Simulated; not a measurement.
# The hydrogen on a lattice site H_S in Rb2Ni3S4 (Fmmm) at charge +2

Aim: the structure, spin and electronic states of H_S in Rb2Ni3S4 (Fmmm) with charge +2. The model is a cell of 36 host atoms with 1 S taken out and 1 H put in.

Calculated with an electronic-structure code; plane-wave PAW DFT, PBEsol; relaxation and single points of a defect supercell at fixed charge in a uniform background.

## Step 1: The starting structure

The cell holds 36 atoms: 8 Rb, 12 Ni, 15 S and 1 H. Its edges and angles: a = 11.438 Å, b = 11.438 Å, c = 7.399 Å, α = 101.5°, β = 101.5°, γ = 118.9°. It derives from Rb2Ni3S4 (space group Fmmm). Nearest the centre at fractional (0.468, 0.636, 0.209): H17 at 0.00 Å, Ni30 at 2.18 Å, Ni13 at 2.19 Å, Ni32 at 2.19 Å, S18 at 2.84 Å, S24 at 3.30 Å, S6 at 3.33 Å, S33 at 3.33 Å. The cell carries charge +2.

As a file:

```xyz
36
Lattice="5.8096 9.8528 0.0000 5.8096 -9.8528 0.0000 -2.9048 0.0000 -6.8047" Properties=species:S:1:pos:R:3 pbc="T T T"
Rb    0.0000    0.0000   -4.6401
Rb    2.9048    0.0000   -2.1646
Ni    0.0000    0.0000    0.0000
Ni    1.4524    2.4632    0.0000
Ni    1.4524   -2.4632    0.0000
S     2.9048   -3.2741   -1.4204
S     0.0000   -3.2741   -5.3843
S     2.9048    3.2741   -1.4204
S     0.0000    3.2741   -5.3843
Rb    2.9048   -4.9264   -4.6401
Rb    5.8096   -4.9264   -2.1646
Ni    2.9048   -4.9264    0.0000
Ni    4.3572   -2.4632    0.0000
Ni    4.3572   -7.3896    0.0000
S     5.8096   -8.2005   -1.4204
S     2.9048   -8.2005   -5.3843
H     5.8096   -1.6523   -1.4204
S     2.9048   -1.6523   -5.3843
Rb    2.9048    4.9264   -4.6401
Rb    5.8096    4.9264   -2.1646
Ni    2.9048    4.9264    0.0000
Ni    4.3572    7.3896    0.0000
Ni    4.3572    2.4632    0.0000
S     5.8096    1.6523   -1.4204
S     2.9048    1.6523   -5.3843
S     5.8096    8.2005   -1.4204
S     2.9048    8.2005   -5.3843
Rb    5.8096    0.0000   -4.6401
Rb    8.7144    0.0000   -2.1646
Ni    5.8096    0.0000    0.0000
Ni    7.2620    2.4632    0.0000
Ni    7.2620   -2.4632    0.0000
S     8.7144   -3.2741   -1.4204
S     5.8096   -3.2741   -5.3843
S     8.7144    3.2741   -1.4204
S     5.8096    3.2741   -5.3843
```

Known beforehand: the electronic dielectric constant, (8.51, 8.48, 4.74), and the static one, (11.03, 10.99, 8.53), computed on the host (DFPT, PBEsol).

The cell's shortest repeat is 7.4 Å.

Spin is on, and the cell's moment is fixed at 1 μB.

## Step 2: Relaxing the atoms, PBEsol

Each atom starts 0.05 Å or so off its site in a random direction. Forces are taken at one point at (¼, ¼, ¼). The cell holds 2 electrons fewer than the neutral one, with a uniform background that keeps it neutral on the whole. The electron count is odd, so at least one spin is unpaired; this run locks the moment at 1 μB.

qp2_M1.relax/input.yaml reads:

```yaml
crystal:
  lattice:
    - [2.90478861, 4.92638662, 0.0]
    - [2.90478861, -4.92638662, 0.0]
    - [-2.90478861, 0.0, -6.80468821]
  atoms:
    - { symbol: Rb, position: [0.34094938, 0.34094938, 0.68189876] }
    - { symbol: Rb, position: [0.65905062, 0.65905062, 0.31810124] }
    - { symbol: Ni, position: [0.0, 0.0, 0.0] }
    - { symbol: Ni, position: [0.5, 0.0, 0.0] }
    - { symbol: Ni, position: [0.0, 0.5, 0.0] }
    - { symbol: S, position: [0.27206653, 0.93666548, 0.20873202] }
    - { symbol: S, position: [0.06333452, 0.72793347, 0.79126798] }
    - { symbol: S, position: [0.93666548, 0.27206653, 0.20873202] }
    - { symbol: S, position: [0.72793347, 0.06333452, 0.79126798] }
  supercell: [2, 2, 1]
  defects: [{ substitution: { at: 16, symbol: H } }]
total_charge: 2
basis:
  ecutwfc: 420
  xc_grid: 2
hamiltonian:
  xc: pbesol
kpoints:
  mp_grid: { grid: [1, 1, 1], shift: [0.25, 0.25, 0.25] }
magnetization:
  spin_polarized: true
  initial_magnetization: 1
  spin_locking: { lock_magnetization: hard }
scf:
  occupations: { method: fixed }
  max_iter: 100
output:
  forces: true
  charged_corrections: { epsilon: [8.51, 8.48, 4.74], static_epsilon: [11.03, 10.99, 8.53] }
relax:
  f_tol: 0.01
  max_steps: 80
  random_displacement: { amplitude: 0.05, seed: 6746 }
checkpoint:
  write: "../qp2_M1.relax.run"
  compress: false
  write_wavefunctions: true
  write_every: 100000
```

On the command line:

```bash
> dft run input.yaml --threads 4 --pin off --max-ram 6594MiB --backend cpu --events-out ev --progress --plain --runs-dir out
```

Numbers of over 12 decimals in the logs are rounded to 6 here.

The log of the run:

```text
[... repeated set-up lines and file paths are left out, and long positions are rounded to six places ...]
Engine: dft, aarch64-unknown-linux-gnu
Pseudopotentials: kind: paw
Pseudopotential: Rb, paw, valence charge 9, recommended cutoff 420 eV (normal), Rb.paw
Pseudopotential: Ni, paw, valence charge 18, recommended cutoff 420 eV (normal), Ni.paw
Pseudopotential: S, paw, valence charge 6, recommended cutoff 420 eV (normal), S.paw
Pseudopotential: H, paw, valence charge 1, recommended cutoff 420 eV (normal), H.paw
Functional definition: PBEsol
  exchange = pbesol_x
  correlation = pbesol_c
Crystal: 36 atoms, lattice volume = 779.007 Å³
Basis set: ecut = 420 eV, 15247 PW (Γ), exchange–correlation on 160×160×100 points (8 copies of the dense FFT grid, shifted against one another)
Bands: 227, of which v1, the nominal top of the filled ones, is band 189 counted from 1 (188 counted from 0)
Symmetry: 1 space group operations
k-points: 1
Non-local potential: Rb, projectors of the file, l = 0: 3, l = 1: 2, l = 2: 2
Non-local potential: Ni, projectors of the file, l = 0: 3, l = 1: 2, l = 2: 3, l = 3: 1
Non-local potential: S, projectors of the file, l = 0: 2, l = 1: 2, l = 2: 2
Non-local potential: H, projectors of the file, l = 0: 2, l = 1: 1
PAW form: soft (Blöchl's): semilocal exchange-correlation on the pseudo side does not see the compensation charge
PAW frozen core: Rb, regenerated for the run's functional, and the local potential with it (the file was generated under x = pbe(κ = 0.804, μ = 0.219515), c = pbe(β = 0.066725))
PAW frozen core: Ni, regenerated for the run's functional, and the local potential with it (the file was generated under x = pbe(κ = 0.804, μ = 0.219515), c = pbe(β = 0.066725))
PAW frozen core: S, regenerated for the run's functional, and the local potential with it (the file was generated under x = pbe(κ = 0.804, μ = 0.219515), c = pbe(β = 0.066725))
PAW one-centre angular grid: Rb, 110 points (default); XC on 64 Gauss nodes
PAW one-centre angular grid: Ni, 590 points (default); XC on 64 Gauss nodes
PAW one-centre angular grid: S, 110 points (default); XC on 64 Gauss nodes
PAW one-centre angular grid: H, 110 points (default); XC on 64 Gauss nodes
Initial density: superposition of atomic densities (chi_scale 0.1, normalization cell, long waves kept (reshape's long-wave potential 0.11 eV rms))
Starting moments: Σ|m| = 1 μB on 36 of 36 sites
Initial wavefunctions: pseudopotential atomic-orbital guess
Functional: x = pbesol(κ = 0.804, μ = 0.123457), c = pbesol(β = 0.046)
SCF iter   1: F=—  HF=-108757.355278 eV  |F-HF|=—  |Δ(HF+E_count)|=         —  Δρ=8.87e-2 (↑8.64e-2 ↓8.87e-2)  dr2=2.30e2  dr2_m=1.98e-2  M=1.000 μB ∫|m|=1.013 μB  β_m=0.30  ethr=3.10e-3  ⟨swp⟩=4.0  Hψ=1410  notcnv=0  defer=72
preconditioner: auto → Resta (q_TF=auto, 2.417 Å⁻¹)  ε∞=6.1  [insulator: Δε(μ)=0.193 eV  Ē_g=9.548 eV  n_scr=188 (ndim 8)  ℏωp=21.7 eV  f_vac=0.039  ε∞_Penn≈6.1]
spin=Collinear: Resta preconditioning applied to the charge; magnetization (m = ρ↑ − ρ↓) channel mixes plain (no charge-response kernel on spin).
SCF iter   2: F=—  HF=-108734.023808 eV  |F-HF|=—  |Δ(HF+E_count)|=    2.33e1  Δρ=5.46e-2 (↑5.01e-2 ↓5.46e-2)  dr2=4.11e1  dr2_m=1.49e-1  M=1.000 μB ∫|m|=1.040 μB  β_m=0.26  ethr=3.10e-3  ⟨swp⟩=4.0  Hψ=997  notcnv=0  defer=72
SCF iter   3: F=—  HF=-108727.335205 eV  |F-HF|=—  |Δ(HF+E_count)|=    6.69e0  Δρ=2.01e-2 (↑2.01e-2 ↓1.98e-2)  dr2=1.14e1  dr2_m=4.67e-2  M=1.000 μB ∫|m|=1.025 μB  β_m=0.42  ethr=3.10e-3  ⟨swp⟩=3.0  Hψ=870  notcnv=0  defer=72
SCF iter   4: F=—  HF=-108728.100648 eV  |F-HF|=—  |Δ(HF+E_count)|=   7.65e-1  Δρ=6.15e-2 (↑4.71e-2 ↓6.15e-2)  dr2=8.42e1  dr2_m=6.34e-1  M=1.000 μB ∫|m|=1.098 μB  β_m=0.26  ethr=3.03e-3  ⟨swp⟩=3.0  Hψ=889  notcnv=0  defer=64  recentre
SCF iter   5: F=—  HF=-108724.417068 eV  |F-HF|=—  |Δ(HF+E_count)|=    3.68e0  Δρ=2.26e-2 (↑1.52e-2 ↓2.26e-2)  dr2=8.74e0  dr2_m=3.01e-1  M=1.000 μB ∫|m|=1.092 μB  β_m=0.21  ethr=3.03e-3  ⟨swp⟩=2.0  Hψ=874  notcnv=0  defer=65
SCF iter   6: F=—  HF=-108723.967539 eV  |F-HF|=—  |Δ(HF+E_count)|=   4.50e-1  Δρ=8.64e-3 (↑6.23e-3 ↓8.64e-3)  dr2=1.43e0  dr2_m=2.64e-2  M=1.000 μB ∫|m|=1.071 μB  β_m=0.26  ethr=2.32e-3  ⟨swp⟩=2.0  Hψ=465  notcnv=0  defer=67
SCF iter   7: F=—  HF=-108723.969128 eV  |F-HF|=—  |Δ(HF+E_count)|=   1.59e-3  Δρ=1.07e-2 (↑4.19e-3 ↓1.07e-2)  dr2=1.48e0  dr2_m=1.22e-1  M=1.000 μB ∫|m|=1.091 μB  β_m=0.24  ethr=3.80e-4  ⟨swp⟩=2.5  Hψ=535  notcnv=0  defer=68
SCF iter   8: F=—  HF=-108723.943891 eV  |F-HF|=—  |Δ(HF+E_count)|=   2.52e-2  Δρ=3.41e-3 (↑2.78e-3 ↓3.41e-3)  dr2=3.13e-1  dr2_m=8.09e-3  M=1.000 μB ∫|m|=1.077 μB  β_m=0.28  ethr=3.80e-4  ⟨swp⟩=2.0  Hψ=467  notcnv=0  defer=73
SCF iter   9: F=—  HF=-108723.964446 eV  |F-HF|=—  |Δ(HF+E_count)|=   2.06e-2  Δρ=6.14e-3 (↑3.75e-3 ↓6.14e-3)  dr2=6.55e-1  dr2_m=2.20e-2  M=1.000 μB ∫|m|=1.097 μB  β_m=0.21  ethr=8.31e-5  ⟨swp⟩=3.0  Hψ=563  notcnv=0  defer=73
SCF iter  10: F=—  HF=-108723.940949 eV  |F-HF|=—  |Δ(HF+E_count)|=   2.35e-2  Δρ=2.48e-3 (↑1.54e-3 ↓2.48e-3)  dr2=1.10e-1  dr2_m=5.14e-3  M=1.000 μB ∫|m|=1.100 μB  β_m=0.23  ethr=8.31e-5  ⟨swp⟩=2.5  Hψ=528  notcnv=0  defer=73
SCF iter  11: F=—  HF=-108723.941674 eV  |F-HF|=—  |Δ(HF+E_count)|=   7.25e-4  Δρ=2.26e-3 (↑1.17e-3 ↓2.26e-3)  dr2=7.86e-2  dr2_m=4.58e-3  M=1.000 μB ∫|m|=1.100 μB  β_m=0.21  ethr=2.92e-5  ⟨swp⟩=2.5  Hψ=479  notcnv=0  defer=73
SCF iter  12: F=—  HF=-108723.941917 eV  |F-HF|=—  |Δ(HF+E_count)|=   2.43e-4  Δρ=1.55e-3 (↑7.88e-4 ↓1.55e-3)  dr2=4.37e-2  dr2_m=2.54e-3  M=1.000 μB ∫|m|=1.102 μB  β_m=0.24  ethr=2.09e-5  ⟨swp⟩=2.0  Hψ=436  notcnv=0  defer=73
SCF iter  13: F=—  HF=-108723.944763 eV  |F-HF|=—  |Δ(HF+E_count)|=   2.85e-3  Δρ=1.70e-3 (↑8.43e-4 ↓1.70e-3)  dr2=4.42e-2  dr2_m=2.74e-3  M=1.000 μB ∫|m|=1.102 μB  β_m=0.21  ethr=1.16e-5  ⟨swp⟩=2.5  Hψ=400  notcnv=0  defer=73
SCF iter  14: F=—  HF=-108723.946378 eV  |F-HF|=—  |Δ(HF+E_count)|=   1.61e-3  Δρ=1.03e-3 (↑6.23e-4 ↓1.03e-3)  dr2=1.97e-2  dr2_m=8.03e-4  M=1.000 μB ∫|m|=1.103 μB  β_m=0.15  ethr=1.16e-5  ⟨swp⟩=2.0  Hψ=399  notcnv=0  defer=73
SCF iter  15: F=—  HF=-108723.948980 eV  |F-HF|=—  |Δ(HF+E_count)|=   2.60e-3  Δρ=3.46e-4 (↑2.77e-4 ↓3.46e-4)  dr2=3.95e-3  dr2_m=7.88e-5  M=1.000 μB ∫|m|=1.104 μB  β_m=0.19  ethr=5.23e-6  ⟨swp⟩=2.5  Hψ=452  notcnv=0  defer=73
SCF iter  16: F=—  HF=-108723.950340 eV  |F-HF|=—  |Δ(HF+E_count)|=   1.36e-3  Δρ=3.35e-4 (↑2.25e-4 ↓3.35e-4)  dr2=2.54e-3  dr2_m=8.20e-5  M=1.000 μB ∫|m|=1.105 μB  β_m=0.25  ethr=1.05e-6  ⟨swp⟩=3.0  Hψ=586  notcnv=0  defer=73
[...]
SCF iter  14: F=-108725.200266 eV  HF=-108725.200266 eV  |F-HF|=2.60e-8  |Δ(HF+E_count)|=   1.73e-9  Δρ=1.29e-6 (↑8.90e-7 ↓1.29e-6)  dr2=3.74e-8  dr2_m=5.58e-10  M=1.000 μB ∫|m|=1.137 μB  ethr=1.14e-11  ⟨swp⟩=2.0  Hψ=1166  notcnv=0
SCF 13 converged in 14 iterations: F = -108725.200266 eV  dr2 = 3.74e-8
relax step  13: F+E_penalty+E_count = -108725.20026622 eV  Δ(F+E_penalty+E_count) = -1.203e-4 eV  max|allowed force component| = 1.960e-3 eV/Å  Δτ_max = 0.0138 Å  (14 SCF iters, accepted)
NSCF: frozen V_eff on 1 k-points
the band table was solved once a step of the walk had ended and its energy, with any forces and stress, was formed, with the checks that follow a solve (1918 applications of the Hamiltonian). They found nothing against the state; [...]
SCF converged after 14 iterations
Stability checked in part: among states of this total moment the steps that led to this state did not find it unstable. No probe was made; neither looks for a lower state of another moment (fixed_total_moment; see scf.lower_state_search)
Magnetization: 1.0000 μB (189.0000 up, 188.0000 down)
Absolute magnetization: 1.1368 μB (∫|ρ↑−ρ↓|, with the PAW one-centre terms)
Spin contamination: 0.0017 ħ² per cell (⟨S²⟩ above its minimum at these occupations)
Per-site moments (μB) at R_I (Å): [(-0.000438475, 1.388529), (-0.000262992, 1.358357), (0.141870, 0.899868), [... 33 left out ...]
Free energy (F): -108725.200266 eV
Harris-Foulkes:  -108725.200266 eV  (|F-HF|=2.60e-8)
Internal energy: -108725.200266 eV  (E = F + TS)
E sigma→0 (E₀):  -108725.200266 eV
Fermi energy:    7.019614 (↑ 6.997381, ↓ 7.019614) eV
--- Per-component energies (eV) ---
  E_band       = -6144.310896
  E_kinetic    = 6557.060959
  E_local      = -84068.227408  (includes V_loc(G=0)·N_el)
  E_nonlocal   = 9480.610760
  E_hartree    = 36145.920734
  E_xc         = -3486.982488
  E_vxc        = -3709.609216  (∫ρ·V_xc dr)
  E_paw        = -48474.543460  (= ΣΔE_a)
  E_vpaw       = -6695.993381  (= ΣTr[D̂ρ^β])
  E_aug_tail   = 0.004989  (compensation charges beyond the density's cutoff)
  E_ewald      = -24883.330424
  E_core_change = 4.286072  (= ΣΔE_core)
  E_smearing   = -0.000000  (= −TS)
  E_closure    = 0.000000  (closes the sum)
  E_deformation_potential = 28.117539  (in the stress; not in F)
  Σ components = -108725.200266   (vs F -108725.200266, Δ=0.00e0)
--- Forces (eV/Å), atoms counted from 1 ---
  atom   1  Rb     0.00050165     0.00042974     0.00009628
  atom   2  Rb     0.00023273     0.00001673     0.00007698
  atom   3  Ni     0.00074976     0.00108059    -0.00075374
  atom   4  Ni    -0.00021249    -0.00131633     0.00004454
  atom   5  Ni     0.00083571     0.00158887     0.00060132
  atom   6  S     -0.00067235    -0.00081905     0.00155807
  atom   7  S     -0.00029889     0.00030713    -0.00059109
  atom   8  S      0.00005551     0.00068997     0.00026550
  atom   9  S      0.00008674     0.00038500     0.00002929
  atom  10  Rb     0.00022103    -0.00024728     0.00045357
  atom  11  Rb     0.00006829     0.00149003     0.00090110
  atom  12  Ni     0.00142899     0.00018041     0.00095501
  atom  13  Ni     0.00003791    -0.00195721    -0.00171267
  atom  14  Ni     0.00108865     0.00119133     0.00000820
  atom  15  S     -0.00053711    -0.00007776     0.00021449
  atom  16  S     -0.00086310    -0.00044355     0.00074736
  atom  17  H     -0.00000459     0.00011522     0.00030792
  atom  18  S     -0.00021045     0.00010241     0.00105310
  atom  19  Rb     0.00004441     0.00026371    -0.00021726
  atom  20  Rb    -0.00016520    -0.00004909    -0.00004576
  atom  21  Ni     0.00114982    -0.00040196     0.00004890
  atom  22  Ni    -0.00013343     0.00057256     0.00061868
  atom  23  Ni    -0.00013541    -0.00092236    -0.00012904
  atom  24  S      0.00041693    -0.00092415    -0.00016092
  atom  25  S      0.00047589    -0.00029513     0.00070272
  atom  26  S     -0.00046189     0.00021493    -0.00010934
  atom  27  S     -0.00062819    -0.00084172    -0.00082101
  atom  28  Rb    -0.00027501     0.00021607    -0.00005246
  atom  29  Rb     0.00131317     0.00082889    -0.00043221
  atom  30  Ni    -0.00022173     0.00064447    -0.00088594
  atom  31  Ni    -0.00195232     0.00137416    -0.00036269
  atom  32  Ni    -0.00136448    -0.00143908    -0.00033861
  atom  33  S     -0.00031922    -0.00007393    -0.00099540
  atom  34  S     -0.00067049     0.00031404    -0.00039033
  atom  35  S      0.00036752    -0.00161068    -0.00028886
  atom  36  S      0.00008219    -0.00050216    -0.00040350
  max |Σ_I F_I| component: 8.48e-5 eV/Å
--- Charged-cell corrections in eV (Makov–Payne, q = +2.000 e, ε = [11.030, 10.990, 8.530]) ---
  F (periodic)     = -108725.200266  (uncorrected; the corrections below are reported, never added to it)
  E_corr1          = +0.871688  (monopole, q²α_M/2ε̄L, of the cell on which ε is isotropic)
  F Makov-Payne    = -108724.328578  (F + E_corr1; no measured alignment; for a localised charge, not one spread in a band: unchecked)
  no potential alignment in this run, which stands beside a crystal: run the host's input off dft write-host-input, and read the two finished runs by dft place-levels (neither reads a slab, a wire or a sheet, whose cell leaves a vacuum)
--- Band table (eV) ---
  k-point 0 ↑: bands = ["-95.7931", "-95.6714", "-95.6703", "-95.6552", [... 219 left out ...] "12.7017", "12.8261", "12.8572", "12.9333"]
  k-point 0 ↓: bands = ["-95.6231", "-95.6091", "-95.5851", "-95.5812", [... 219 left out ...] "12.7112", "12.8347", "12.8642", "12.9409"]
--- Relaxed structure (13 steps of the walk, 10 accepted, 0 SCFs on fresh bases) ---
  F+E_penalty+E_count = -108725.20026622 eV   max|allowed force component| = 1.960e-3 eV/Å
  atoms:
    - { symbol: Rb, position: [0.167112, 0.163516, 0.673813] }
    - { symbol: Rb, position: [0.332377, 0.329629, 0.326075] }
    - { symbol: Ni, position: [0.011312, 0.011570, 0.007863] }
    - { symbol: Ni, position: [0.250435, 0.006762, 0.006474] }
    - { symbol: Ni, position: [0.011093, 0.254548, 0.007050] }
    - { symbol: S, position: [0.157205, 0.478071, 0.208291] }
    - { symbol: S, position: [0.038218, 0.367397, 0.798564] }
    - { symbol: S, position: [0.470369, 0.137212, 0.213337] }
    - { symbol: S, position: [0.369241, 0.035926, 0.803088] }
    - { symbol: Rb, position: [0.164302, 0.672181, 0.672576] }
    - { symbol: Rb, position: [0.333041, 0.830506, 0.323721] }
    - { symbol: Ni, position: [0.010351, 0.506261, 0.006658] }
    - { symbol: Ni, position: [0.259411, 0.504768, -0.016702] }
    - { symbol: Ni, position: [0.003552, 0.748772, 0.006226] }
    - { symbol: S, position: [0.136500, 0.967287, 0.213648] }
    - { symbol: S, position: [0.032623, 0.865027, 0.799578] }
    - { symbol: H, position: [0.444819, 0.618232, 0.124032] }
    - { symbol: S, position: [0.357379, 0.527259, 0.765568] }
    - { symbol: Rb, position: [0.669260, 0.171545, 0.683826] }
    - { symbol: Rb, position: [0.827151, 0.329220, 0.317747] }
    - { symbol: Ni, position: [0.500912, -0.003073, 0.006665] }
    - { symbol: Ni, position: [0.748024, -0.002673, 0.007291] }
    - { symbol: Ni, position: [0.496843, 0.255032, 0.007481] }
    - { symbol: S, position: [0.623622, 0.478970, 0.209974] }
    - { symbol: S, position: [0.528754, 0.368000, 0.800300] }
    - { symbol: S, position: [0.968041, 0.138235, 0.214475] }
    - { symbol: S, position: [0.865245, 0.035420, 0.802898] }
    - { symbol: Rb, position: [0.678080, 0.671558, 0.683176] }
    - { symbol: Rb, position: [0.831849, 0.831166, 0.324790] }
    - { symbol: Ni, position: [0.488641, 0.505160, -0.014228] }
    - { symbol: Ni, position: [0.745611, 0.503088, 0.007212] }
    - { symbol: Ni, position: [0.487891, 0.733237, -0.016249] }
    - { symbol: S, position: [0.626115, 0.948023, 0.209301] }
    - { symbol: S, position: [0.531650, 0.861398, 0.797581] }
    - { symbol: S, position: [0.966507, 0.633296, 0.213369] }
    - { symbol: S, position: [0.862946, 0.528789, 0.802051] }
```

It took 5.5 min on 4 threads of Arm Neoverse V2, shared host; peak memory 2.1 GiB; 21 min of CPU time.

Step by step:

| step | energy less that of the first step (eV) | largest force component (eV/Å) |
| --- | --- | --- |
| 1 | 0.0000 | 1.5286 |
| 2 | -0.6094 | 1.1154 |
| 3 | -1.0802 | 0.3708 |
| 4 | -1.2164 | 0.1237 |
| 5 | -1.2422 | 0.0750 |
| 6 | -1.2407 | 0.1753 |
| 7 | -1.2461 | 0.0378 |
| 8 | -1.2475 | 0.0217 |
| 9 | -1.2475 | 0.0234 |
| 10 | -1.2475 | 0.0217 |
| 11 | -1.2475 | 0.0235 |
| 12 | -1.2477 | 0.0126 |
| 13 | -1.2479 | 0.0020 |

Relaxation steps 6, 9, 11 were tried and not accepted.

The atoms that moved most (Å, from the sites as typed, ahead of the random displacement, the mean shift of all atoms taken out):

| atom | dx | dy | dz | length |
| --- | --- | --- | --- | --- |
| H17 | 0.005 | -0.052 | 0.576 | 0.578 |
| S24 | -0.015 | -0.223 | -0.009 | 0.224 |
| S6 | 0.179 | 0.117 | 0.003 | 0.214 |
| S33 | -0.179 | 0.106 | -0.004 | 0.208 |
| Ni30 | 0.004 | -0.159 | 0.096 | 0.186 |
| Ni13 | 0.129 | 0.050 | 0.113 | 0.179 |
| S18 | 0.009 | -0.017 | 0.174 | 0.176 |
| Ni32 | -0.122 | 0.050 | 0.110 | 0.172 |

The relaxed structure:

```xyz
36
Lattice="5.8096 9.8528 0.0000 5.8096 -9.8528 0.0000 -2.9048 0.0000 -6.8047" Properties=species:S:1:pos:R:3 pbc="T T T"
Rb   -0.0365    0.0354   -4.5851
Rb    2.8988    0.0271   -2.2188
Ni    0.1101   -0.0025   -0.0535
Ni    1.4754    2.4009   -0.0441
Ni    1.5228   -2.3987   -0.0480
S     3.0856   -3.1614   -1.4174
S     0.0368   -3.2433   -5.4340
S     2.9101    3.2825   -1.4517
S     0.0211    3.2841   -5.4648
Rb    2.9059   -5.0040   -4.5767
Rb    5.8194   -4.9014   -2.2028
Ni    2.9820   -4.8861   -0.0453
Ni    4.4881   -2.4174    0.1137
Ni    4.3526   -7.3425   -0.0424
S     5.7919   -8.1856   -1.4538
S     2.8924   -8.2015   -5.4409
H     5.8156   -1.7086   -0.8440
S     2.9156   -1.6738   -5.2095
Rb    2.8984    4.9039   -4.6532
Rb    5.7950    4.9060   -2.1622
Ni    2.8729    4.9656   -0.0454
Ni    4.3090    7.3964   -0.0496
Ni    4.3463    2.3825   -0.0509
S     5.7957    1.4252   -1.4288
S     2.8851    1.5839   -5.4458
S     5.8040    8.1759   -1.4594
S     2.9002    8.1761   -5.4635
Rb    5.8563    0.0643   -4.6488
Rb    8.7180    0.0067   -2.2101
Ni    5.8149   -0.1628    0.0968
Ni    7.2335    2.3895   -0.0491
Ni    7.1414   -2.4173    0.1106
S     8.5371   -3.1717   -1.4242
S     5.7762   -3.2489   -5.4273
S     8.6744    3.2830   -1.4519
S     5.7556    3.2924   -5.4577
```

The largest force component ends at 0.0020 eV/Å, within the tolerance of 0.01 eV/Å. The energy fell by 1.25 eV, counted from the randomly displaced start.

Neighbours of H17 at the end:

| atom | distance (Å) |
| --- | --- |
| Ni32 | 1.781 |
| Ni13 | 1.784 |
| Ni30 | 1.810 |
| S18 | 2.439 |
| S33 | 3.144 |
| S6 | 3.145 |
| S24 | 3.188 |
| Rb11 | 3.470 |

(Part 1 of 2 ends here.)

[Logs are printed without paths, hosts, clocks, repeated set-up lines and the standing remarks that a program may print on its own settings, such as how far it seeks lower states.]

[Hosts, paths, dates, database ids (printed as entryN), source tags and the programs' standing remarks are cut or masked in the printed files.]

[A defect's name tells the site on which it was built; relaxed atoms can leave that site.]

[For some hosts the program warned that the k-mesh of the response run may be too coarse for force constants and the static dielectric constant; such warnings are not shown here.]
